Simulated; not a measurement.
# Angle-resolved view of bilayer H-MoSe2, part 2 of 3

Aim: the bands that angle-resolved photoemission would see on bilayer H-MoSe2, and the vacuum level.

DFT, PBEsol, plane-wave PAW, default files, scalar-relativistic (the session's first sound run).

So far, gap on the k-mesh (eV): step 2 (relaxation) 0.814.

## (3) Bands by layer (continued)

A(k,E), total over k along the path and E. Zero: valence-band maximum.

Ten even steps from '0' (0.1 eV⁻¹) to '9' (9.2 eV⁻¹), each cell a mean:
```
124322223589899642121000013431
333554445641113655422233332223
012233444200000133455544433200
332122220000000001110000000233
000000000000000000000000000000
000000000001111000000000000000
210000000110001100000000000012
123210012211111121000001233321
000134554322122334323566310000
000023322236864223575311310000
002321232343234455422222242100
332013215654554544212222233333
100131133245555221233211102111
334522332420002432001233333443
344333334000000034211000012333
243334420000000002433222222332
310132110000000000133211111013
333422111100000111112322221123
445322110011111001122112223554
000000001100000111001322233100
000000000011111000000012110000
000000000000000000000000000000
```
Columns: k along the path (Å⁻¹) from 0 to 3.01; rows upwards: E (eV) from -7.31 to 2.41.

A(k,E), top over k along the path and E. Zero: valence-band maximum.

Ten even steps from '_' (0.02 eV⁻¹) to '@' (3.41 eV⁻¹), each cell a mean:
```
..::----::......::==##@@%%@@%%++--::..::..________..--++::..
======**++++====++**++......==****++==::::::----======----==
__..::----====++++::__________..--====++******++++====..____
====--::::::::::__________________..............____..--====
____________________________________________________________
______________________......________________________________
::..__________________________..________________________..::
----==..________....::::..::::....______________..----==----
______----====++==----::..::::----==::..::==++++--..________
________..----::::::--**%%**--::::::++##**==::..::__________
____..::::..::--::--==--::--======++==::........::--..______
::--::____::::..++**++==++====++++--::..::::::::::--==----::
..____..::....::--::==******++::....::--::......____::......
..::--==::..--::::++::______::==::..____..::------::::--::..
======----------==..____________----::..__________....--====
::--------====::__________________::==----::::::::::------::
::..____::::::..__________________....--::..::::::....__..::
::::::--::::........__________..........::::..............::
--====::::......____..........____....::....::::::::--++==--
________________....__________....______..::......::::..____
____________________..........______________......__________
____________________________________________________________
```
Columns: k along the path (Å⁻¹) from 0 to 3.01; rows upwards: E (eV) from -7.31 to 2.41.

A(k,E), middle over k along the path and E. Zero: valence-band maximum.

Ten even steps from '_' (0.02 eV⁻¹) to '@' (3.03 eV⁻¹), each cell a mean:
```
....::::::....::::++%%@@@@@@@@**==::....____________..::....
::::....::::::--==++==::....--++====::..................::::
______......::::--..____________::::::--::::..__......______
....__..........____________________..__________________....
____________________________________________________________
____________________..::::::..______________________________
__________________::::______..::____________________________
__......______..::..............::..__________....::....____
________..::--==::::............::--::..::==++++::__________
________::==--::::::--==++++----::::==++==::....--..________
__..::--::..::::..::--::..::------====::::::::::::==::..____
----::__..--....====--::::::::------::::::::::::::--==------
..____..--....----..----------......::--::..........::......
======++--::--::::--::______..--::..____..::--------==++====
----==--::::------______________::--::..__________....------
::====----++==::__________________::==--::::::::::::::--==::
--..__..--::..______________________..----................--
++--::==--::..______________________....::----::::::....--++
++****==--::::..__________________..::----....::::::--**##++
________________....__________......____::==--::--====::..__
____________________..........______________::--::..________
____________________________________________________________
```
Columns: k along the path (Å⁻¹) from 0 to 3.01; rows upwards: E (eV) from -7.31 to 2.41.

Peaks of A(k,E) at the labelled points: for each region the eleven nearest the zero at most, each over 6 % of that point's highest, and the highest may be left out; weight and spread sum the levels within three half widths or 0.3 eV, so near peaks share levels. Peaks of the spectral function, the first 40 of 78 rows:

```
point  weight on  E (eV)  A (1/eV)  weight near the peak  rms spread of levels (eV)
    K      total   -4.25      4.32                     2                      0.099
    K      total   -4.07     4.334                     2                      0.099
    K      total   -3.59     6.693                     2                      0.002
    K      total   -2.83     3.829                     2                      0.124
    K      total   -2.59      3.78                     2                      0.124
    K      total   -0.65     4.743                     2                      0.061
    K      total   -0.61     4.746                     2                      0.061
    K      total    0.85     5.458                     2                      0.044
    K      total    1.91      6.53                     2                      0.001
    K        top   -5.41     1.657                 0.567                      0.071
    K        top   -4.77     2.099                 0.637                      0.022
    K        top   -4.23     1.608                 0.964                      0.094
    K        top   -4.07     2.356                 0.964                      0.094
    K        top   -3.59      1.14                 0.306                      0.001
    K        top   -2.83     2.174                 0.708                      0.063
    K        top   -0.69     2.846                 0.894                      0.014
    K        top    0.81     2.898                 0.896                      0.006
    K        top    1.91     3.061                 0.947                      0.001
    K     middle   -4.79     2.032                 0.644                      0.034
    K     middle   -4.25     1.263                 0.559                      0.099
    K     middle   -4.07     1.232                 0.559                      0.099
    K     middle   -3.59      2.45                 0.739                      0.002
    K     middle   -2.83     1.211                 0.692                      0.123
    K     middle   -2.59      1.41                 0.692                      0.123
    K     middle   -0.67      0.55                 0.227                      0.061
    K     middle    0.85     0.594                 0.212                      0.044
    K     middle    1.91     1.625                 0.504                      0.001
    Γ      total   -6.69     3.224                     1                          0
    Γ      total   -5.79     3.258                     1                          0
    Γ      total   -3.15     4.626                     3                      0.123
    Γ      total   -2.87     10.81                     5                      0.131
    Γ      total   -1.79     12.22                     5                      0.062
    Γ      total   -1.03     3.524                     1                          0
    Γ      total   -0.01     3.317                     1                          0
    Γ      total    2.17     8.838                     4                      0.086
    Γ      total    2.33     9.998                     6                      0.145
    Γ        top   -6.69     1.152                 0.357                          0
    Γ        top   -5.79     1.257                 0.386                          0
    Γ        top   -2.91     5.483                 1.986                      0.096
    Γ        top   -1.89     5.163                 1.921                      0.064
```

The DOS has structure finer than the step of the table below, so its rows give means over 1 eV, whole bins alone (the curve runs from -16.9 to 2.17 eV). Peaks (eV: height): total -13.0: 8.55, -3.5: 8.20, -2.2: 8.00, 1.7: 10.0; Se 4p -5.8: 3.78, -4.2: 4.23, -3.5: 4.95, -2.2: 5.05; Mo 4d -3.5: 2.93, -2.3: 2.87, -1.3: 3.92, 1.7: 6.34; Se 4s -13.0: 7.26; Mo 5s -14.5: 0.419, -14.1: 0.357, -13.7: 0.276, -4.2: 0.258.

* holds the states left over by the projection beside any projected weight of its own. DOS against E, zero at the valence-band maximum; means over each step; values in states/eV/cell:

```
E (eV)    total   Se 4p    Mo 4d    Se 4s    Mo 5s   Mo 5p*
   -16   2.5e-5       0        0   1.5e-5   9.4e-6        0
   -15    0.580  0.0153  0.00540    0.375    0.183  0.00193
   -14     2.34  0.0974   0.0928     1.86    0.270   0.0204
   -13     5.08   0.113    0.539     4.30   0.0882   0.0331
   -12  0.00121  6.0e-6   1.8e-4  0.00102   5.5e-7   1.8e-6
   -11        0       0        0        0        0        0
   -10        0       0        0        0        0        0
    -9        0       0        0        0        0        0
    -8        0       0        0        0        0        0
    -7    0.179   0.124   0.0345  0.00530   0.0126  0.00195
    -6     3.94    2.65     1.00   0.0699    0.166   0.0485
    -5     3.81    2.48     1.04    0.138   0.0993   0.0590
    -4     5.55    3.39     1.72    0.226    0.128   0.0880
    -3     4.58    2.60     1.81   0.0767   0.0231   0.0709
    -2     5.76    3.58     1.92    0.110   0.0297    0.116
    -1     4.05    1.53     2.36   0.0508   0.0327   0.0751
     0    0.131  0.0575   0.0633  0.00758  0.00138  0.00169
     1     3.65   0.971     2.50   0.0501   0.0465   0.0873
```

This run's widths, added to any smearing of the DOS itself: Gaussian 0.15 eV, Lorentzian 0.2 eV plus 0.08 an eV of depth. Table of intensity by binding energy, zero at the valence-band maximum; values in % of the maximum within 13 eV:

```
binding energy (eV)  21.2 eV  40.8 eV  1486.7 eV  8047.8 eV  9251.7 eV
                 -1     2.31     2.13       2.49       1.08      0.988
                  0     7.40     7.09       7.67       2.92       2.64
                  1     70.5     77.4       66.9       18.8       16.4
                  2     86.4     68.6       87.3       32.4       28.7
                  3     73.5     64.2       72.3       25.5       22.5
                  4     73.1     57.6       76.4       32.2       29.1
                  5     54.7     40.9       57.6       24.7       22.3
                  6     50.3     36.1       52.3       21.8       19.6
                  7     10.1     7.40       11.5       5.79       5.34
                  8     3.28     2.69       4.79       3.37       3.23
                  9     1.74     1.71       3.92       3.74       3.66
                 10     1.11     1.53       4.72       5.52       5.47
                 11    0.774     1.99       8.04       10.5       10.5
                 12        -     4.58       21.6       29.8       29.8
                 13        -     14.8       73.0        102        102
                 14        -     8.86       50.6       71.5       71.5
                 15        -     3.22       19.8       28.1       28.1
                 16        -     1.33       7.33       10.2       10.2
```

Maxima picked by a test of local sharpness, so broad peaks and shoulders can be missing; peaks within 0.45 eV of a curve's cut are left out. Valence peaks, by row:

```
photon energy (eV)  binding energy (eV)  height (% of the maximum within 13 eV)  main shell  its share (%)
              21.2                5.606                                   61.87       Se 4p          64.05
              21.2                4.306                                    74.8       Se 4p          61.18
              21.2                3.556                                   84.36       Se 4p          55.28
              21.2                2.306                                     100       Se 4p           56.8
              21.2                1.356                                   94.99       Mo 4d          59.83
              40.8                13.16                                   15.37       Mo 4d          58.79
              40.8                5.606                                   45.03       Mo 4d          77.01
              40.8                4.256                                   57.52       Mo 4d          78.63
              40.8                3.556                                   69.95       Mo 4d          83.08
              40.8                2.356                                   81.91       Mo 4d          82.04
              40.8                1.306                                     100       Mo 4d          90.46
              1487                13.21                                   77.37       Se 4s          90.97
              1487                5.556                                   64.04       Se 4p          64.89
              1487                4.306                                   80.19       Se 4p          59.83
              1487                3.556                                   85.34       Se 4p           58.2
              1487                2.306                                     100       Se 4p           59.6
              1487                1.356                                    90.2       Mo 4d          52.21
              8048                13.21                                   108.4       Se 4s          97.82
              8048                5.556                                    26.4       Se 4p          69.04
              8048                4.306                                   36.07       Se 4p          58.34
              8048                3.606                                   32.17       Se 4p          68.51
              8048                2.256                                   36.96       Se 4p          71.29
              8048                1.406                                   27.53       Se 4p          65.39
              9252                13.21                                   108.4       Se 4s          97.99
              9252                5.556                                   23.71       Se 4p           67.4
              9252                4.356                                   32.91       Se 4p          55.92
              9252                3.656                                    28.7       Se 4p          66.84
              9252                2.256                                   32.82       Se 4p          70.41
              9252                1.406                                   24.17       Se 4p           65.3
```

From the valence-band maximum. The planar mean, electrostatic potential by z:

```
z (Å)  planar mean, electrostatic potential (eV)
  0.0                                       4.78
  0.5                                       4.78
  1.0                                       4.78
  1.5                                       4.79
  2.0                                       4.79
  2.5                                       4.80
  3.0                                       4.80
  3.5                                       4.80
  4.0                                       4.81
  4.5                                       4.81
  5.0                                       4.80
  5.5                                       4.74
  6.0                                       4.44
  6.5                                       3.09
  7.0                                      -2.30
  7.5                                      -4.95
  8.0                                      -5.60
  8.5                                      -6.61
  9.0                                      -14.7
  9.5                                      -16.3
 10.0                                      -7.87
 10.5                                      -5.80
 11.0                                      -5.18
 11.5                                      -3.40
 12.0                                       2.08
 12.5                                       2.94
 13.0                                      -1.53
 13.5                                      -4.92
 14.0                                      -5.65
 14.5                                      -6.43
 15.0                                      -13.5
 15.5                                      -17.1
 16.0                                      -9.11
 16.5                                      -5.93
 17.0                                      -5.34
 17.5                                      -3.93
 18.0                                       1.57
 18.5                                       4.06
 19.0                                       4.58
 19.5                                       4.70
 20.0                                       4.73
 20.5                                       4.74
 21.0                                       4.75
 21.5                                       4.75
 22.0                                       4.75
 22.5                                       4.76
 23.0                                       4.76
 23.5                                       4.77
 24.0                                       4.77
 24.5                                       4.77
```

Shapes are the site's partial DOS without matrix elements, which overweights lines from ligand s bands. Table of intensity by emission energy less the core level's binding energy, zero at the valence-band maximum; read off at these points; values in % of the unpolarised maximum:

```
emission energy less the core level's binding energy (eV)  Se K-beta valence  Se K-beta valence, E along x  Se K-beta valence, E along y  Se K-beta valence, E along z  Se L3-N1  Mo L-beta2
                                                    -16.0               2.85                          2.82                          2.82                          2.90      18.3        3.33
                                                    -15.0               3.75                          3.73                          3.73                          3.79      39.4        5.30
                                                    -14.0               4.85                          4.82                          4.82                          4.89      79.1        8.88
                                                    -13.0               5.57                          5.52                          5.52                          5.67      95.7        11.3
                                                    -12.0               6.05                          6.00                          6.00                          6.15      46.1        8.77
                                                    -11.0               7.18                          7.16                          7.16                          7.23      19.8        6.83
                                                    -10.0               9.48                          9.50                          9.50                          9.45      10.6        6.96
                                                     -9.0               13.8                          13.9                          13.9                          13.6      6.67        8.83
                                                     -8.0               22.3                          22.6                          22.6                          21.6      4.89        13.4
                                                     -7.0               39.8                          40.8                          40.8                          37.8      4.55        24.6
                                                     -6.0               66.8                          68.6                          68.6                          63.3      5.95        46.0
                                                     -5.0               86.9                          85.7                          85.7                          89.2      8.44        64.6
                                                     -4.0               97.8                          94.8                          94.8                           104      9.56        82.7
                                                     -3.3              100.0                          97.4                          97.4                           105      7.12        92.6
                                                     -3.1              100.0                          97.0                          97.0                           106      6.76        94.6
                                                     -3.0               99.9                          96.6                          96.6                           106      6.67        95.5
                                                     -2.4               97.6                          91.8                          91.8                           109      6.65        99.5
                                                     -2.0               92.1                          85.2                          85.2                           106      6.04        99.9
                                                     -1.0               63.4                          57.7                          57.7                          74.9      3.77        85.1
                                                      0.0               34.0                          30.9                          30.9                          40.1      1.90        39.9
                                                      1.0               18.7                          17.2                          17.2                          21.8      1.11        18.4
```

Run time: 20 s on 4 threads of Arm Neoverse V2, shared host (SCF, states at listed k-points, fields at the nuclei and DOS, PBEsol, MoSe2, 6 atoms, k-mesh 12×12×1, cutoff 420 eV).

(Continued in part 3 of 3.)

[Logs are printed without paths, hosts, clocks, repeated set-up lines and the standing remarks that a program may print on its own settings, such as how far it seeks lower states.]

[Hosts, paths, dates, database ids (printed as entryN), source tags and the programs' standing remarks are cut or masked in the printed files.]

[Maps of the electrostatic potential energy from the program leave out the sawtooth potential of an applied field or a dipole correction, so their vacuum need not be flat; work functions include it.]
